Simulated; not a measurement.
```yaml
crystal:
  lattice:
    - [6.7051949, 0.0, 0.0]
    - [0.0, 6.104158, 0.0]
    - [-3.6598654, 0.0, 5.9827434]
  atoms:
    - { symbol: Li, position: [0.32019798, 0.17138333, 0.60800291] }
    - { symbol: Li, position: [0.67980202, 0.67138333, 0.89199709] }
    - { symbol: Li, position: [0.32019798, 0.32861667, 0.10800291] }
    - { symbol: Li, position: [0.67980202, 0.82861667, 0.39199709] }
    - { symbol: La, position: [0.22024107, 0.8574546, 0.95815612] }
    - { symbol: La, position: [0.22024107, 0.6425454, 0.45815612] }
    - { symbol: La, position: [0.77975893, 0.3574546, 0.54184388] }
    - { symbol: La, position: [0.77975893, 0.1425454, 0.04184388] }
    - { symbol: O, position: [0.0375178, 0.20061853, 0.8959701] }
    - { symbol: O, position: [0.0375178, 0.29938147, 0.3959701] }
    - { symbol: O, position: [0.44573211, 0.90170915, 0.76580269] }
    - { symbol: O, position: [0.55426789, 0.40170915, 0.73419731] }
    - { symbol: O, position: [0.44573211, 0.59829085, 0.26580269] }
    - { symbol: O, position: [0.55426789, 0.09829085, 0.23419731] }
    - { symbol: O, position: [0.9624822, 0.70061853, 0.6040299] }
    - { symbol: O, position: [0.9624822, 0.79938147, 0.1040299] }
basis:
  ecutwfc: 420
  xc_grid: 2
hamiltonian:
  xc: pbesol
  pseudopotentials: { kind: paw, paw: { folder: soft_1 }, xc_functional: pbe }
kpoints:
  mp_grid: { grid: [5, 5, 5] }
scf:
  occupations: { method: fermi_dirac, width: 0.01 }
  max_iter: 150
output:
  forces: true
  stress: true
relax:
  f_tol: 0.01
  max_steps: 60
  cell: {}
checkpoint:
  write: "../pbesol.run"
  compress: false
  write_wavefunctions: false
  write_every: 100000
# title: LiLaO2 (P2_1/c): relaxation for a chemical potential
# method: plane-wave PAW DFT, PBEsol; relaxation of a reference phase for chemical potentials; PAW set soft_1
# program: unnamed code
# settings: cutoff 420 eV, 5×5×5 k-mesh, smearing width 0.01 eV, PAW set soft 1
# cost: 1 run, 42 s in all on 8 threads of Arm Neoverse V2, shared host (the runs of this entry)
# formation energy from Li (bcc), La (dhcp) and O (O2 molecule): -2.843 eV/atom
# volume per atom, start and end: 15.30 and 15.10 Å³
# cell vectors at the end, lengths: 6.671, 6.092, 6.976 Å
```

[Logs are printed without paths, hosts, clocks, repeated set-up lines and the standing remarks that a program may print on its own settings, such as how far it seeks lower states.]

[Hosts, paths, dates, database ids (printed as entryN), source tags and the programs' standing remarks are cut or masked in the printed files.]
